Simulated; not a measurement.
**Te_O (−1) in a 72-atom cell of ZnO (P6_3mc)**

One charge state (−1) of a substitutional impurity in ZnO (P6_3mc), run in a cell of 72 host atoms with 1 O taken out and 1 Te put in.

Method: plane-wave PAW DFT, r2SCAN; relaxation and single points of a defect supercell at fixed charge in a uniform background.

**1. Starting point**

The cell holds 72 atoms: 36 Zn, 35 O and 1 Te. Its edges and angles: a = 9.705 Å, b = 9.705 Å, c = 10.424 Å, α = 90.0°, β = 90.0°, γ = 120.0°. It derives from ZnO (space group P6_3mc). Nearest the centre at fractional (0.556, 0.444, 0.440): Te35 at 0.00 Å, Zn30 at 1.97 Å, Zn62 at 1.97 Å, Zn38 at 1.97 Å, Zn33 at 1.98 Å, O32 at 3.21 Å, O28 at 3.21 Å, O64 at 3.21 Å. The cell carries charge −1.

Known beforehand: the electronic dielectric constant, (5.30, 5.30, 5.34), and the static one, (10.07, 10.07, 10.93), from a response run on this crystal (DFPT, PBEsol) at that run's own cell.

The cell's shortest repeat is 9.7 Å.

Spin is on, and the cell's moment is fixed at 1 μB.

**2. Relaxing the atoms, r2SCAN**

Each atom starts 0.05 Å or so off its site in a random direction: a symmetric start keeps its symmetry, and would miss off-centre moves and Jahn–Teller distortions. Forces are taken at one point at (¼, ¼, ¼). The cell holds 1 electron more than the neutral one, with a uniform background that keeps it neutral on the whole. The electron count is odd, so at least one spin is unpaired; this run locks the moment at 1 μB.

File qm1_M1.relax/input.yaml:

```yaml
crystal:
  lattice:
    - [9.70468648, 0.0, 0.0]
    - [-4.85234324, 8.40450503, 0.0]
    - [0.0, 0.0, 10.424417]
  atoms:
    - { symbol: Zn, position: [0.22222222, 0.11111111, 0.25020876] }
    - { symbol: Zn, position: [0.11111111, 0.22222222, 0.00020876] }
    - { symbol: O, position: [0.22222222, 0.11111111, 0.43994624] }
    - { symbol: O, position: [0.11111111, 0.22222222, 0.18994624] }
    - { symbol: Zn, position: [0.22222222, 0.11111111, 0.75020876] }
    - { symbol: Zn, position: [0.11111111, 0.22222222, 0.50020876] }
    - { symbol: O, position: [0.22222222, 0.11111111, 0.93994624] }
    - { symbol: O, position: [0.11111111, 0.22222222, 0.68994624] }
    - { symbol: Zn, position: [0.22222222, 0.44444444, 0.25020876] }
    - { symbol: Zn, position: [0.11111111, 0.55555556, 0.00020876] }
    - { symbol: O, position: [0.22222222, 0.44444444, 0.43994624] }
    - { symbol: O, position: [0.11111111, 0.55555556, 0.18994624] }
    - { symbol: Zn, position: [0.22222222, 0.44444444, 0.75020876] }
    - { symbol: Zn, position: [0.11111111, 0.55555556, 0.50020876] }
    - { symbol: O, position: [0.22222222, 0.44444444, 0.93994624] }
    - { symbol: O, position: [0.11111111, 0.55555556, 0.68994624] }
    - { symbol: Zn, position: [0.22222222, 0.77777778, 0.25020876] }
    - { symbol: Zn, position: [0.11111111, 0.88888889, 0.00020876] }
    - { symbol: O, position: [0.22222222, 0.77777778, 0.43994624] }
    - { symbol: O, position: [0.11111111, 0.88888889, 0.18994624] }
    - { symbol: Zn, position: [0.22222222, 0.77777778, 0.75020876] }
    - { symbol: Zn, position: [0.11111111, 0.88888889, 0.50020876] }
    - { symbol: O, position: [0.22222222, 0.77777778, 0.93994624] }
    - { symbol: O, position: [0.11111111, 0.88888889, 0.68994624] }
    - { symbol: Zn, position: [0.55555556, 0.11111111, 0.25020876] }
    - { symbol: Zn, position: [0.44444444, 0.22222222, 0.00020876] }
    - { symbol: O, position: [0.55555556, 0.11111111, 0.43994624] }
    - { symbol: O, position: [0.44444444, 0.22222222, 0.18994624] }
    - { symbol: Zn, position: [0.55555556, 0.11111111, 0.75020876] }
    - { symbol: Zn, position: [0.44444444, 0.22222222, 0.50020876] }
    - { symbol: O, position: [0.55555556, 0.11111111, 0.93994624] }
    - { symbol: O, position: [0.44444444, 0.22222222, 0.68994624] }
    - { symbol: Zn, position: [0.55555556, 0.44444444, 0.25020876] }
    - { symbol: Zn, position: [0.44444444, 0.55555556, 0.00020876] }
    - { symbol: Te, position: [0.55555556, 0.44444444, 0.43994624] }
    - { symbol: O, position: [0.44444444, 0.55555556, 0.18994624] }
    - { symbol: Zn, position: [0.55555556, 0.44444444, 0.75020876] }
    - { symbol: Zn, position: [0.44444444, 0.55555556, 0.50020876] }
    - { symbol: O, position: [0.55555556, 0.44444444, 0.93994624] }
    - { symbol: O, position: [0.44444444, 0.55555556, 0.68994624] }
    - { symbol: Zn, position: [0.55555556, 0.77777778, 0.25020876] }
    - { symbol: Zn, position: [0.44444444, 0.88888889, 0.00020876] }
    - { symbol: O, position: [0.55555556, 0.77777778, 0.43994624] }
    - { symbol: O, position: [0.44444444, 0.88888889, 0.18994624] }
    - { symbol: Zn, position: [0.55555556, 0.77777778, 0.75020876] }
    - { symbol: Zn, position: [0.44444444, 0.88888889, 0.50020876] }
    - { symbol: O, position: [0.55555556, 0.77777778, 0.93994624] }
    - { symbol: O, position: [0.44444444, 0.88888889, 0.68994624] }
    - { symbol: Zn, position: [0.88888889, 0.11111111, 0.25020876] }
    - { symbol: Zn, position: [0.77777778, 0.22222222, 0.00020876] }
    - { symbol: O, position: [0.88888889, 0.11111111, 0.43994624] }
    - { symbol: O, position: [0.77777778, 0.22222222, 0.18994624] }
    - { symbol: Zn, position: [0.88888889, 0.11111111, 0.75020876] }
    - { symbol: Zn, position: [0.77777778, 0.22222222, 0.50020876] }
    - { symbol: O, position: [0.88888889, 0.11111111, 0.93994624] }
    - { symbol: O, position: [0.77777778, 0.22222222, 0.68994624] }
    - { symbol: Zn, position: [0.88888889, 0.44444444, 0.25020876] }
    - { symbol: Zn, position: [0.77777778, 0.55555556, 0.00020876] }
    - { symbol: O, position: [0.88888889, 0.44444444, 0.43994624] }
    - { symbol: O, position: [0.77777778, 0.55555556, 0.18994624] }
    - { symbol: Zn, position: [0.88888889, 0.44444444, 0.75020876] }
    - { symbol: Zn, position: [0.77777778, 0.55555556, 0.50020876] }
    - { symbol: O, position: [0.88888889, 0.44444444, 0.93994624] }
    - { symbol: O, position: [0.77777778, 0.55555556, 0.68994624] }
    - { symbol: Zn, position: [0.88888889, 0.77777778, 0.25020876] }
    - { symbol: Zn, position: [0.77777778, 0.88888889, 0.00020876] }
    - { symbol: O, position: [0.88888889, 0.77777778, 0.43994624] }
    - { symbol: O, position: [0.77777778, 0.88888889, 0.18994624] }
    - { symbol: Zn, position: [0.88888889, 0.77777778, 0.75020876] }
    - { symbol: Zn, position: [0.77777778, 0.88888889, 0.50020876] }
    - { symbol: O, position: [0.88888889, 0.77777778, 0.93994624] }
    - { symbol: O, position: [0.77777778, 0.88888889, 0.68994624] }
  host:
    repeats: [3, 3, 2]
    atoms:
      - { symbol: Zn, position: [0.66666667, 0.33333333, 0.50041752] }
      - { symbol: Zn, position: [0.33333333, 0.66666667, 0.00041752] }
      - { symbol: O, position: [0.66666667, 0.33333333, 0.87989248] }
      - { symbol: O, position: [0.33333333, 0.66666667, 0.37989248] }
total_charge: -1
basis:
  ecutwfc: 500
  xc_grid: 2
hamiltonian:
  xc: r2scan
  pseudopotentials: { kind: paw, paw: { folder: soft_1 } }
kpoints:
  mp_grid: { grid: [1, 1, 1], shift: [0.25, 0.25, 0.25] }
magnetization:
  spin_polarized: true
  initial_magnetization: 1
  spin_locking: { lock_magnetization: hard }
scf:
  occupations: { method: fixed }
  max_iter: 80
output:
  forces: true
  charged_corrections:
    epsilon: [5.3, 5.3, 5.34]
    static_epsilon: [10.07, 10.07, 10.93]
    defect_position: [0.555556, 0.444444, 0.439946]
relax:
  f_tol: 0.02
  max_steps: 80
  random_displacement: { amplitude: 0.05, seed: 3535 }
checkpoint:
  write: "../qm1_M1.relax.run"
  compress: false
  write_wavefunctions: true
  write_every: 100000
```

Command:

```console
dft run input.yaml --threads 4 --pin off --max-ram 15073MiB --backend cpu --events-out ev --progress --plain --runs-dir out
```

Numbers of over 12 decimals in the logs are rounded to 6 here.

Output:

```text
[... repeated set-up lines and file paths are left out, and long positions are rounded to six places ...]
Warning: This run holds its total moment fixed (magnetization.spin_locking.lock_magnetization: hard) and mixes its density by anderson or broyden (scf.mixing.algorithm, typed or taken by auto). [...]
Engine: dft, aarch64-unknown-linux-gnu
Pseudopotentials: kind: paw
Pseudopotential: Zn, paw, valence charge 12, recommended cutoff 500 eV (meta_gga), soft_1/Zn.paw
Pseudopotential: O, paw, valence charge 6, recommended cutoff 500 eV (meta_gga), soft_1/O.paw
Pseudopotential: Te, paw, valence charge 16, recommended cutoff 500 eV (meta_gga), soft_1/Te.paw
Functional definition: r2SCAN
  parameter k0 = 0.174
  parameter k1 = 0.065
  parameter a1 = 4.9479
  exchange = r2scan_x(k0 = k0, k1 = k1, a1 = a1)
  correlation = r2scan_c
Crystal: 72 atoms, lattice volume = 850.248 Å³
Basis set: ecut = 500 eV, 21561 PW (Γ), exchange–correlation on 144×144×160 points (8 copies of the dense FFT grid, shifted against one another)
Bands: 402, of which v1, the nominal top of the filled ones, is band 330 counted from 1 (329 counted from 0)
Symmetry: 1 space group operations
k-points: 1
Non-local potential: Zn, projectors of the file, l = 0: 2, l = 1: 2, l = 2: 3, l = 3: 1
Non-local potential: O, projectors of the file, l = 0: 2, l = 1: 2, l = 2: 1
Non-local potential: Te, projectors of the file, l = 0: 2, l = 1: 2, l = 2: 2, l = 3: 1
PAW form: soft (Blöchl's): semilocal exchange-correlation on the pseudo side does not see the compensation charge
PAW frozen core: Zn, regenerated for the run's functional (the file was generated under x = pbe(κ = 0.804, μ = 0.219515), c = pbe(β = 0.066725))
PAW frozen core: O, regenerated for the run's functional (the file was generated under x = pbe(κ = 0.804, μ = 0.219515), c = pbe(β = 0.066725))
PAW frozen core: Te, regenerated for the run's functional (the file was generated under x = pbe(κ = 0.804, μ = 0.219515), c = pbe(β = 0.066725))
PAW one-centre angular grid: Zn, 590 points (default); XC on 160 Gauss nodes
PAW one-centre angular grid: O, 302 points (default); XC on 160 Gauss nodes
PAW one-centre angular grid: Te, 590 points (default); XC on 160 Gauss nodes
Initial density: superposition of atomic densities (chi_scale 0.1, normalization cell, long waves kept (reshape's long-wave potential 0.56 eV rms))
Starting moments: Σ|m| = 1 μB on 72 of 72 sites
Initial wavefunctions: pseudopotential atomic-orbital guess
Functional: x = r2scan, c = r2scan; τ floored in thin density (d = 2e-4 eV/Å³)
SCF iter   1: F=—  HF=-146638.472431 eV  |F-HF|=—  |Δ(HF+E_count)|=         —  Δρ=5.82e-2 (↑5.57e-2 ↓5.82e-2)  dr2=6.69e1  dr2_τ=3.89e-1  dr2_m=1.43e-2  M=1.000 μB ∫|m|=1.001 μB  β_m=1.20  ethr=3.10e-3  ⟨swp⟩=6.0  Hψ=3370  notcnv=0  defer=140
preconditioner: auto → Resta (q_TF=auto, 2.615 Å⁻¹)  ε∞=5.8  [insulator: Δε(μ)=0.808 eV  Ē_g=14.813 eV  n_scr=242 (ndim 8)  ℏωp=32.4 eV  f_vac=0.000  ε∞_Penn≈5.8]
spin=Collinear: Resta preconditioning applied to the charge; magnetization (m = ρ↑ − ρ↓) channel mixes plain (no charge-response kernel on spin).
SCF iter   2: F=—  HF=-146626.040945 eV  |F-HF|=—  |Δ(HF+E_count)|=    1.24e1  Δρ=3.05e-2 (↑3.05e-2 ↓3.03e-2)  dr2=2.44e1  dr2_τ=8.44e-2  dr2_m=2.68e-4  M=1.000 μB ∫|m|=1.026 μB  β_m=1.20  ethr=3.10e-3  ⟨swp⟩=3.0  Hψ=1475  notcnv=0  defer=138  κ⁻¹=1.0e0(r=1)
SCF iter   3: F=—  HF=-146623.202966 eV  |F-HF|=—  |Δ(HF+E_count)|=    2.84e0  Δρ=8.77e-3 (↑8.71e-3 ↓8.77e-3)  dr2=4.30e0  dr2_τ=1.31e-2  dr2_m=8.08e-4  M=1.000 μB ∫|m|=1.049 μB  β_m=1.20  ethr=3.10e-3  ⟨swp⟩=3.0  Hψ=1376  notcnv=0  defer=139  κ⁻¹=2.1e-2(r=2)
SCF iter   4: F=—  HF=-146622.292150 eV  |F-HF|=—  |Δ(HF+E_count)|=   9.11e-1  Δρ=4.00e-3 (↑3.55e-3 ↓4.00e-3)  dr2=4.66e-1  dr2_τ=4.18e-3  dr2_m=1.89e-3  M=1.000 μB ∫|m|=1.055 μB  β_m=1.20  ethr=6.53e-4  ⟨swp⟩=3.0  Hψ=1469  notcnv=0  defer=141  κ⁻¹=8.0e-3(r=3)
SCF iter   5: F=—  HF=-146622.460476 eV  |F-HF|=—  |Δ(HF+E_count)|=   1.68e-1  Δρ=3.78e-3 (↑3.78e-3 ↓3.65e-3)  dr2=2.26e-1  dr2_τ=1.19e-3  dr2_m=9.66e-5  M=1.000 μB ∫|m|=1.056 μB  β_m=1.20  ethr=7.07e-5  ⟨swp⟩=3.0  Hψ=1364  notcnv=0  defer=141  κ⁻¹=8.8e-4(r=4)
SCF iter   6: F=—  HF=-146622.496065 eV  |F-HF|=—  |Δ(HF+E_count)|=   3.56e-2  Δρ=7.63e-4 (↑6.17e-4 ↓7.63e-4)  dr2=1.66e-2  dr2_τ=1.58e-4  dr2_m=4.69e-4  M=1.000 μB ∫|m|=1.055 μB  β_m=1.20  ethr=3.43e-5  ⟨swp⟩=3.0  Hψ=1340  notcnv=0  defer=141  κ⁻¹=2.7e-4(r=5)
SCF iter   7: F=—  HF=-146622.486379 eV  |F-HF|=—  |Δ(HF+E_count)|=   9.69e-3  Δρ=5.35e-4 (↑5.06e-4 ↓5.35e-4)  dr2=4.46e-3  dr2_τ=3.59e-5  dr2_m=2.28e-5  M=1.000 μB ∫|m|=1.054 μB  β_m=1.20  ethr=2.51e-6  ⟨swp⟩=3.0  Hψ=1265  notcnv=0  defer=141  κ⁻¹=6.6e-5(r=6)
SCF iter   8: F=—  HF=-146622.496968 eV  |F-HF|=—  |Δ(HF+E_count)|=   1.06e-2  Δρ=3.86e-4 (↑3.86e-4 ↓3.48e-4)  dr2=1.76e-3  dr2_τ=1.10e-5  dr2_m=6.68e-6  M=1.000 μB ∫|m|=1.054 μB  β_m=1.20  ethr=6.76e-7  ⟨swp⟩=2.0  Hψ=1505  notcnv=0  defer=141  κ⁻¹=1.6e-5(r=7)
SCF iter   9: F=—  HF=-146622.503668 eV  |F-HF|=—  |Δ(HF+E_count)|=   6.70e-3  Δρ=2.51e-4 (↑2.50e-4 ↓2.51e-4)  dr2=1.16e-3  dr2_τ=3.04e-6  dr2_m=1.27e-7  M=1.000 μB ∫|m|=1.054 μB  β_m=1.20  ethr=2.67e-7  ⟨swp⟩=2.0  Hψ=1333  notcnv=0  defer=141  κ⁻¹=2.6e-6(r=8)
[...]
relax step   9: F+E_penalty+E_count = -146632.07281441 eV  Δ(F+E_penalty+E_count) = -5.735e-5 eV  max|allowed force component| = 2.772e-3 eV/Å  Δτ_max = 0.0034 Å  (7 SCF iters, accepted)
NSCF: frozen V_eff on 1 k-points
the band table was solved once a step of the walk had ended and its energy, with any forces and stress, was formed, with the checks that follow a solve (3120 applications of the Hamiltonian). They found nothing against the state; [...]
iter 1 solved again at ethr=3.31e-12 eV; its pass at ethr=3.10e-3 eV (dr2=2.18e-8 eV) is discarded
SCF iter   1: F=—  HF=-146632.072814 eV  |F-HF|=—  |Δ(HF+E_count)|=         —  Δρ=8.35e-7 (↑8.35e-7 ↓7.98e-7)  dr2=2.17e-8  dr2_τ=5.04e-11  dr2_m=1.72e-10  M=1.000 μB ∫|m|=1.052 μB  β_m=1.20  ethr=3.31e-12  ⟨swp⟩=3.0  Hψ=2991  notcnv=0
SCF iter   2: F=-146632.072814 eV  HF=-146632.072814 eV  |F-HF|=3.20e-10  |Δ(HF+E_count)|=   3.96e-9  Δρ=6.23e-7 (↑6.15e-7 ↓6.23e-7)  dr2=1.36e-8  dr2_τ=3.08e-11  dr2_m=7.71e-12  M=1.000 μB ∫|m|=1.052 μB  ethr=3.29e-12  ⟨swp⟩=3.0  Hψ=1473  notcnv=0
SCF 10 converged in 2 iterations: F = -146632.072814 eV  dr2 = 1.36e-8
NSCF: frozen V_eff on 1 k-points
the band table was solved once a step of the walk had ended and its energy, with any forces and stress, was formed, with the checks that follow a solve (2292 applications of the Hamiltonian). They found nothing against the state; [...]
SCF converged after 2 iterations
Stability not checked: this state was not tested for a lower state beside it, because the mixer in use, unlike msr1, does not test its closes by its own steps (another_mixer; see scf.mixing.algorithm and scf.lower_state_search)
Magnetization: 1.0000 μB (330.0000 up, 329.0000 down)
Absolute magnetization: 1.0668 μB (∫|ρ↑−ρ↓|, with the PAW one-centre terms)
Spin contamination: 0.0003 ħ² per cell (⟨S²⟩ above its minimum at these occupations)
Per-site moments (μB) at R_I (Å): [(0.00192463, 0.809904), (0.00179847, 0.808568), (0.00783343, 0.794892), [... 69 left out ...]
Free energy (F): -146632.072814 eV
Harris-Foulkes:  -146632.072814 eV  (|F-HF|=3.20e-10)
Internal energy: -146632.072814 eV  (E = F + TS)
E sigma→0 (E₀):  -146632.072814 eV
Fermi energy:    9.975849 (↑ 9.975849, ↓ 7.725939) eV
--- Per-component energies (eV) ---
  E_band       = 829.313283
  E_kinetic    = 11387.411141
  E_local      = -80529.299881  (includes V_loc(G=0)·N_el)
  E_nonlocal   = 31829.646425
  E_hartree    = 30587.059339
  E_xc         = -5107.647262
  E_vxc        = -5520.855754  (∫ρ·V_xc dr)
  E_paw        = -79540.795961  (= ΣΔE_a)
  E_vpaw       = -17835.804358  (= ΣTr[D̂ρ^β])
  E_aug_tail   = 0.011233  (compensation charges beyond the density's cutoff)
  E_vtau       = 324.085836  (kinetic-family band-sum trace: ∫τ·v_τ [+ j·A + Jᵃ·Aᵃ] dr)
  E_ewald      = -55251.050575
  E_core_change = -7.407273  (= ΣΔE_core)
  E_smearing   = -0.000000  (= −TS)
  E_closure    = 0.000000  (closes the sum)
  E_deformation_potential = -14.550448  (in the stress; not in F)
  Σ components = -146632.072814   (vs F -146632.072814, Δ=0.00e0)
--- Forces (eV/Å), atoms counted from 1 ---
  atom   1  Zn     0.00092820     0.00051131    -0.00168709
  atom   2  Zn     0.00071762     0.00068985     0.00048520
  [... 25 atoms left out ...]
  atom  28  O     -0.00015105    -0.00181531    -0.00208876
  [... 1 atom left out ...]
  atom  30  Zn     0.00013262     0.00091413     0.00221571
  [... 1 atom left out ...]
  atom  32  O      0.00004194    -0.00062331    -0.00267258
  atom  33  Zn     0.00006069    -0.00023066    -0.00090194
  [... 1 atom left out ...]
  atom  35  Te     0.00018355    -0.00014180     0.00228987
  [... 2 atoms left out ...]
  atom  38  Zn     0.00017376    -0.00001388     0.00246809
  [... 1 atom left out ...]
  atom  40  O     -0.00055094     0.00048112    -0.00238209
  [... 19 atoms left out ...]
  atom  60  O      0.00168188     0.00073023    -0.00234092
  [... 1 atom left out ...]
  atom  62  Zn     0.00018853    -0.00111988     0.00220767
  [... 1 atom left out ...]
  atom  64  O      0.00041172     0.00065373    -0.00275146
  [... 8 atoms left out ...]
  max |Σ_I F_I| component: 1.58e-3 eV/Å
--- Charged-cell corrections in eV (Makov–Payne, q = -1.000 e, ε = [10.070, 10.070, 10.930]) ---
  F (periodic)     = -146632.072814  (uncorrected; the corrections below are reported, never added to it)
  E_corr1          = +0.209311  (monopole, q²α_M/2ε̄L, of the cell on which ε is isotropic)
  F Makov-Payne    = -146631.863503  (F + E_corr1; no measured alignment; for a localised charge, not one spread in a band: unchecked)
  no potential alignment in this run, which stands beside a crystal: run the host's input off dft write-host-input, and read the two finished runs by dft place-levels (neither reads a slab, a wire or a sheet, whose cell leaves a vacuum)
--- Band table (eV) ---
  k-point 0 ↑: bands = ["-28.0088", "-28.0081", "-28.0042", "-27.9793", [... 394 left out ...] "17.9268", "18.0550", "18.0924", "18.1870"]
  k-point 0 ↓: bands = ["-28.0050", "-28.0036", "-27.9991", "-27.9757", [... 394 left out ...] "17.9584", "18.0872", "18.1242", "18.2169"]
--- Relaxed structure (9 steps of the walk, 8 accepted, 0 SCFs on fresh bases) ---
  F+E_penalty+E_count = -146632.07281441 eV   max|allowed force component| = 2.772e-3 eV/Å
  atoms:
    - { symbol: Zn, position: [0.226032, 0.112333, 0.249880] }
    - { symbol: Zn, position: [0.108730, 0.221059, 0.005159] }
    [... 25 atoms left out ...]
    - { symbol: O, position: [0.438744, 0.210929, 0.172345] }
    [... 1 atom left out ...]
    - { symbol: Zn, position: [0.421200, 0.176009, 0.519961] }
    [... 1 atom left out ...]
    - { symbol: O, position: [0.440121, 0.213879, 0.705610] }
    - { symbol: Zn, position: [0.555463, 0.444037, 0.188673] }
    [... 1 atom left out ...]
    - { symbol: Te, position: [0.555968, 0.444912, 0.428493] }
    [... 2 atoms left out ...]
    - { symbol: Zn, position: [0.420890, 0.578924, 0.519838] }
    [... 1 atom left out ...]
    - { symbol: O, position: [0.440011, 0.559743, 0.705445] }
    [... 19 atoms left out ...]
    - { symbol: O, position: [0.788694, 0.560925, 0.172198] }
    [... 1 atom left out ...]
    - { symbol: Zn, position: [0.824630, 0.579073, 0.520200] }
    [... 1 atom left out ...]
    - { symbol: O, position: [0.786088, 0.559781, 0.705627] }
    [... 8 atoms left out ...]
```

Run time: 14 min. Hardware: 4 threads of Arm Neoverse V1, shared host; peak memory 5.1 GiB.

The steps of the relaxation:

```csv
step,energy less that of the first step (eV),largest force component (eV/Å)
1,0.0000,12.8226
2,-5.9595,4.6008
3,-8.9800,1.7737
4,-9.5484,0.1904
5,-9.5658,0.0760
6,-9.5684,0.0977
7,-9.5634,0.1459
8,-9.5697,0.0296
9,-9.5697,0.0028
```

Relaxation step 7 was tried and not accepted.

The atoms that moved most (Å, from the sites as typed, ahead of the random displacement):

```csv
atom,dx,dy,dz,length
Zn33,0.002,-0.003,-0.642,0.642
Zn62,0.341,0.198,0.208,0.446
Zn38,-0.341,0.197,0.204,0.444
Zn30,-0.001,-0.388,0.206,0.439
O60,0.080,0.046,-0.185,0.207
O28,0.000,-0.094,-0.184,0.207
O36,-0.079,0.044,-0.182,0.204
Zn58,0.060,0.034,-0.174,0.187
```

The largest force component ends at 0.0028 eV/Å, within the tolerance of 0.02 eV/Å. The energy fell by 9.57 eV, counted from the randomly displaced start.

Neighbours of Te35 at the end:

```csv
atom,distance (Å)
Zn62,2.452
Zn30,2.453
Zn38,2.454
Zn33,2.500
Zn37,3.298
O36,3.310
O60,3.311
O67,3.314
O59,3.316
O28,3.316
O43,3.317
O27,3.318
O3,3.319
O11,3.321
```

[end of part 1 of 2]

[Logs are printed without paths, hosts, clocks, repeated set-up lines and the standing remarks that a program may print on its own settings, such as how far it seeks lower states.]

[Hosts, paths, dates, database ids (printed as entryN), source tags and the programs' standing remarks are cut or masked in the printed files.]

[A defect's name tells the site on which it was built; relaxed atoms can leave that site.]

[For some hosts the program warned that the k-mesh of the response run may be too coarse for force constants and the static dielectric constant; such warnings are not shown here.]
